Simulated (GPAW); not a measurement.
# BP: second-harmonic generation and kin

Wanted: χ(2) of BP below and across the gap.

Calculated with GPAW 26.7.0; DFT, LDA, plane-wave PAW (GPAW data sets), scalar-relativistic, independent-particle second-harmonic generation.

Report form: the programs' logs are mostly left out.

### 1. The structure

It takes space group F-43m (No. 216, cubic). Conventional cell: a = 4.538 Å, b = 4.538 Å, c = 4.538 Å, α = 90.00°, β = 90.00°, γ = 90.00°. Nearest to P lie 4 B at 1.97 Å. Nearest to B lie 4 P at 1.97 Å. Farther neighbours are not listed.

### 2. Ground state

First the ground state: is it a metal or has it a gap?

This step: DFT, LDA, plane-wave PAW (GPAW data sets), scalar-relativistic, ground state (GPAW 26.7.0).

Contents of gs.py:

```python
from ase import Atoms
from ase.dft.bandgap import bandgap
from gpaw import GPAW, PW, FermiDirac

atoms = Atoms(['P', 'B'],
              cell=[[0.000000000000, 2.269000000000, 2.269000000000],
                    [2.269000000000, 0.000000000000, 2.269000000000],
                    [2.269000000000, 2.269000000000, 0.000000000000]],
              scaled_positions=[[0.750000000000, 0.750000000000, 0.750000000000],
                                [0.000000000000, 0.000000000000, 0.000000000000]],
              pbc=[True, True, True])
atoms.calc = GPAW(mode=PW(450), xc='LDA', kpts={'size': (8, 8, 8), 'gamma': True},
                  occupations=FermiDirac(0.05), maxiter=150, txt='gs.txt')
print('energy (eV)', atoms.get_potential_energy())
print('Fermi level (eV)', atoms.calc.get_fermi_level())
print('valence electrons', atoms.calc.get_number_of_electrons())
print('gap (eV)', bandgap(atoms.calc, output=None)[0])
print('direct gap (eV)', bandgap(atoms.calc, direct=True, output=None)[0])
atoms.calc.write('gs.gpw')
```

The run is started by

```
> OMP_NUM_THREADS=1 python gs.py
```

Elapsed: 3.2 s, on 1 thread of Arm Neoverse V1, shared host; peak memory 0.12 GiB.

Numbers from this step:

| Quantity | Value |
| --- | --- |
| energy | -14.34 eV |
| Fermi energy | 8.593 eV |
| gap on the k-mesh | 1.219 eV |
| direct gap on the mesh | 3.379 eV |
| electrons | 8 |

There is a gap, 1.22 eV on this mesh (points off the mesh can give less).

### 3. Momentum matrix elements

First the matrix elements, on the mesh without point-group folding.

This step: DFT, LDA, plane-wave PAW (GPAW data sets), scalar-relativistic, bands at fixed density, momentum matrix elements (GPAW 26.7.0).

Contents of nlo.py:

```python
from ase.dft.bandgap import bandgap
from gpaw import GPAW, FermiDirac
from gpaw.nlopt.matrixel import make_nlodata

calc = GPAW('gs.gpw').fixed_density(kpts={'size': (12, 12, 12), 'gamma': False}, nbands=20, convergence={'bands': 14},
                                    occupations=FermiDirac(0.001), symmetry={'point_group': False, 'time_reversal': True}, txt='nlo.txt')
print('gap (eV)', bandgap(calc, output=None)[0])
print('direct gap (eV)', bandgap(calc, direct=True, output=None)[0])
print('top band over the Fermi level (eV)', min(calc.get_eigenvalues(kpt=k)[13] for k in range(len(calc.get_ibz_k_points()))) - calc.get_fermi_level())
calc.write('nlo.gpw', mode='all')
make_nlodata('nlo.gpw', ni=0, nf=14).write('mml.npz')
```

The run is started by

```
> OMP_NUM_THREADS=1 python nlo.py
```

The job ended after 96 s (1 thread; peak memory 0.42 GiB).

This step gave:

* direct gap on the mesh: 3.477 eV

### 4. Second-harmonic generation

χ(2) couples two photons to one and vanishes in a crystal with a centre of inversion.

This step: DFT, LDA, plane-wave PAW (GPAW data sets), scalar-relativistic, independent-particle second-harmonic generation (GPAW 26.7.0).

Contents of shg.py:

```python
import numpy as np
from gpaw.mpi import world
from gpaw.nlopt.basic import NLOData
from gpaw.nlopt.shg import get_shg

nlodata = NLOData.load('mml.npz', comm=world)
w = np.linspace(0.05, 6, 121)
for pol in ['xyz']:
    x = get_shg(nlodata, freqs=w, eta=0.05, pol=pol, eshift=0, gauge='lg', out_name=f'shg_{pol}.npy')
    np.savetxt(f'shg_{pol}.txt', np.c_[w, x[1].real * 1e12, x[1].imag * 1e12], fmt='%.5g', header='eV, Re and Im chi(2) in pm/V')
```

The run is started by

```
> OMP_NUM_THREADS=1 python shg.py
```

It took 14 s on 1 thread; peak memory 0.1 GiB.

Numbers from this step:

| Item | Value |
| --- | --- |
| largest chi(2) component at low energy | 33.05 pm/V |
| largest chi(2) at a resonance | 532.2 pm/V |

Table of |χ(2)(−2ω;ω,ω)|, xyz by pump photon energy:

```csv
pump photon energy (eV),"|χ(2)(−2ω;ω,ω)|, xyz (pm/V)"
0.25,33.5
0.50,35.0
0.75,37.8
1.00,42.2
1.25,49.4
1.50,61.4
1.75,93.7
2.00,116
2.25,244
2.50,165
2.75,345
3.00,504
3.25,322
3.50,217
3.75,149
4.00,159
4.25,130
4.50,62.2
4.75,39.2
5.00,74.1
5.25,51.2
5.50,69.8
5.75,51.6
6.00,106
```

### 5. Shift current

The shift current is the intrinsic part of the bulk photovoltaic effect.

This step: DFT, LDA, plane-wave PAW (GPAW data sets), scalar-relativistic, independent-particle shift current (GPAW 26.7.0).

Contents of shift.py:

```python
import numpy as np
from gpaw.mpi import world
from gpaw.nlopt.basic import NLOData
from gpaw.nlopt.shift import get_shift

nlodata = NLOData.load('mml.npz', comm=world)
w = np.linspace(0.0, 8, 121)
for pol in ['xyz']:
    x = get_shift(nlodata, freqs=w, eta=0.2, pol=pol, eshift=0, Etol=0.01, out_name=f'shift_{pol}.npy')
    np.savetxt(f'shift_{pol}.txt', np.c_[w, x[1].real * 1e6], fmt='%.5g', header='eV, sigma in uA/V^2')
```

The run is started by

```
> OMP_NUM_THREADS=1 python shift.py
```

Elapsed: 1.6 s, on 1 thread; peak memory 0.1 GiB.

Read-outs, printed or worked out from the files:

```
largest shift conductivity in size : 107.5 uA/V²
```

Shift-current conductivity, xyz against photon energy:

```
photon energy (eV)  shift-current conductivity, xyz (uA/V²)
               0.0                                        0
               0.2                                  -0.0536
               0.4                                   -0.108
               0.6                                   -0.164
               0.8                                   -0.222
               1.0                                   -0.283
               1.2                                   -0.348
               1.4                                   -0.417
               1.6                                   -0.493
               1.8                                   -0.575
               2.0                                   -0.663
               2.2                                   -0.757
               2.4                                   -0.851
               2.6                                   -0.928
               2.8                                   -0.940
               3.0                                   -0.733
               3.2                                    0.274
               3.4                                     4.04
               3.6                                     6.40
               3.8                                   -0.560
               4.0                                    -19.4
               4.2                                    -28.3
               4.4                                    -28.6
               4.6                                    -32.9
               4.8                                    -33.6
               5.0                                    -32.2
               5.2                                    -52.1
               5.4                                    -63.9
               5.6                                    -73.9
               5.8                                    -98.9
               6.0                                     -105
               6.2                                    -84.2
               6.4                                    -83.1
               6.6                                    -72.1
               6.8                                    -52.4
               7.0                                    -37.3
               7.2                                    -34.5
               7.4                                    -30.0
               7.6                                    -24.8
               7.8                                    -17.8
               8.0                                    -13.3
```

### 6. Scissors in SHG of 1 eV

A scissors shift moves all empty bands up rigidly, as a cheap stand-in for the quasiparticle correction.

This step: DFT, LDA, plane-wave PAW (GPAW data sets), scalar-relativistic, independent-particle second-harmonic generation (GPAW 26.7.0).

Contents of shg.py:

```python
import numpy as np
from gpaw.mpi import world
from gpaw.nlopt.basic import NLOData
from gpaw.nlopt.shg import get_shg

nlodata = NLOData.load('mml.npz', comm=world)
w = np.linspace(0.05, 6, 121)
for pol in ['xyz']:
    x = get_shg(nlodata, freqs=w, eta=0.1, pol=pol, eshift=1, gauge='lg', out_name=f'shg_{pol}.npy')
    np.savetxt(f'shg_{pol}.txt', np.c_[w, x[1].real * 1e12, x[1].imag * 1e12], fmt='%.5g', header='eV, Re and Im chi(2) in pm/V')
```

The run is started by

```
> OMP_NUM_THREADS=1 python shg.py
```

Run time: 14 s. Hardware: 1 thread; peak memory 0.1 GiB.

Numbers from this step:

| Item | Value |
| --- | --- |
| largest chi(2) component at low energy | 22.16 pm/V |
| largest chi(2) at a resonance | 339.1 pm/V |

|χ(2)(−2ω;ω,ω)|, xyz against pump photon energy:

| pump photon energy (eV) | \|χ(2)(−2ω;ω,ω)\|, xyz (pm/V) |
| --- | --- |
| 0.25 | 22.4 |
| 0.50 | 23.1 |
| 0.75 | 24.3 |
| 1.00 | 26.2 |
| 1.25 | 28.9 |
| 1.50 | 33.0 |
| 1.75 | 39.3 |
| 2.00 | 49.4 |
| 2.25 | 72.6 |
| 2.50 | 97.6 |
| 2.75 | 151 |
| 3.00 | 147 |
| 3.25 | 252 |
| 3.50 | 335 |
| 3.75 | 240 |
| 4.00 | 171 |
| 4.25 | 84.2 |
| 4.50 | 129 |
| 4.75 | 89.2 |
| 5.00 | 62.8 |
| 5.25 | 61.2 |
| 5.50 | 34.6 |
| 5.75 | 42.4 |
| 6.00 | 29.4 |

The low-energy χ(2) xyz goes from 33.0 to 22.2 pm/V, at about the same cost with the bands' step included (this step alone took 14 s, against 14 s).

### 7. Summary of results

```json
{
  "largest chi(2) component at low energy (second-harmonic generation, xyz)": "33.0 pm/V",
  "largest shift conductivity in size (shift current)": "107 uA/V²",
  "largest chi(2) component at low energy (scissors in SHG of 1 eV, xyz)": "22.2 pm/V"
}
```

**Reading.** χ(2) at low energy, read on the largest component that both runs hold, moves in “scissors in SHG of 1 eV” (-33 %). The largest component at low energy is 33.0 pm/V; the highest resonance of the components run reaches 532 pm/V on the program's fine grid, a height that hangs on mesh and broadening. Heights and fine structure depend on the k-mesh and the broadening typed. These are independent-particle sums without local fields or excitons; the scissors shift is typed, and χ(2) falls as the gap grows.

[Machine, clock and banner lines and Python warnings are left out of the logs.]

[Logs are printed without paths, hosts, clocks, repeated set-up lines and the standing remarks that a program may print on its own settings, such as how far it seeks lower states.]

[Hosts, paths, dates, database ids (printed as entryN), source tags and the programs' standing remarks are cut or masked in the printed files.]
